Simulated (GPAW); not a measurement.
The Ag L₃ edge of atom 1 in AgCl (Pm-3m), with 8 Cl at 2.97 Å (cubic, site symmetry m-3m), was computed in 2 ways: excited-electron core hole (neutral cell) and no core hole. Program and functional: GPAW, LDA, Gaussian full width 2.4 eV up to 4 eV, rising linearly to 3.5 eV at 25 eV; cells of 2 and 16 atoms (the run without a hole in the smaller).

Each run is counted from its own lowest empty level or Fermi level and scaled to a mean of 1 over its first 20 eV.

```
E (eV)  run 1  run 2
  -2.0   0.00   0.02
  -1.4   0.00   0.07
  -0.8   0.02   0.15
  -0.2   0.05   0.26
   0.4   0.14   0.33
   1.0   0.30   0.34
   1.6   0.50   0.29
   2.2   0.63   0.22
   2.8   0.61   0.20
   3.4   0.48   0.25
   4.0   0.37   0.35
   4.6   0.37   0.47
   5.2   0.47   0.58
   5.8   0.61   0.66
   6.4   0.74   0.71
   7.0   0.84   0.71
   7.6   0.89   0.71
   8.2   0.89   0.72
   8.8   0.85   0.75
   9.4   0.80   0.82
  10.0   0.77   0.92
  10.6   0.78   1.05
  11.2   0.85   1.21
  11.8   0.98   1.35
  12.4   1.15   1.48
  13.0   1.29   1.61
  13.6   1.41   1.73
  14.2   1.52   1.81
  14.8   1.64   1.81
  15.4   1.75   1.75
  16.0   1.82   1.64
  16.6   1.82   1.52
  17.2   1.74   1.43
  17.8   1.63   1.37
  18.4   1.52   1.36
  19.0   1.44   1.40
  19.6   1.41   1.47
  20.2   1.43   1.56
  20.8   1.51   1.61
  21.4   1.59   1.62
  22.0   1.67   1.59
  22.6   1.70   1.55
  23.2   1.70   1.50
  23.8   1.66   1.47
  24.4   1.62   1.44
  25.0   1.58   1.41
  25.6   1.54   1.38
  26.2   1.50   1.33
  26.8   1.47   1.29
  27.4   1.43   1.24
  28.0   1.39   1.22
  28.6   1.35   1.22
  29.2   1.32   1.26
  29.8   1.32   1.32
  30.4   1.35   1.39
  31.0   1.40   1.45
  31.6   1.47   1.49
```

Q: Which run is which?

Run 1: no core hole (area from −2 to 6 eV 2.7, main maxima 2.4 eV (0.64), 7.8 eV (0.90), 16.2 eV (1.82) and 22.8 eV (1.70)). Run 2: excited-electron core hole (neutral cell) (area from −2 to 6 eV 2.4, main maxima 0.8 eV (0.35), 14.6 eV (1.82) and 21.2 eV (1.62)). With each curve scaled to its own mean, the area from −2 to 6 eV with the hole is 2.4 against 2.7, and the centre of weight from −1 to 20 eV moves by +0.0 eV (first and strongest maxima below 20 eV: 2.4 eV (0.64), 7.8 eV (0.90) and 16.2 eV (1.82) without the hole, 0.8 eV (0.35) and 14.6 eV (1.82) with it): the near-edge weight falls against the higher-lying part.

Wall times of the underlying runs (GPAW, LDA, AgCl, cutoff 430 eV), all on 4 MPI ranks of Arm Neoverse V1, shared host:

| run | atoms | k-mesh | spectrum's k-mesh | empty bands | core hole | wall time |
| --- | --- | --- | --- | --- | --- | --- |
| SCF | 2 | 7×7×7 | – | – | – | 7.4 s |
| core-level spectrum | 2 | 10×10×10 | 8×8×8 | 27 | – | 25 s |
| core-level spectrum | 16 | 4×4×4 | 4×4×4 | 195 | XCH | 5.8 min |

[Banner, clock and machine lines of the logs are left out without a mark of their own.]

[Logs are printed without paths, hosts, clocks, repeated set-up lines and the standing remarks that a program may print on its own settings, such as how far it seeks lower states.]

[Hosts, paths, dates, database ids (printed as entryN), source tags and the programs' standing remarks are cut or masked in the printed files.]

[Lists of maxima count a maximum above −3 eV only where it reaches 4 % of the highest in the window and stands out from its surroundings by 2 % of it (1.5 % where it reaches 55 %); shoulders and weaker maxima are passed over, and of the rest the first, up to two pre-edge ones and the few strongest are named.]
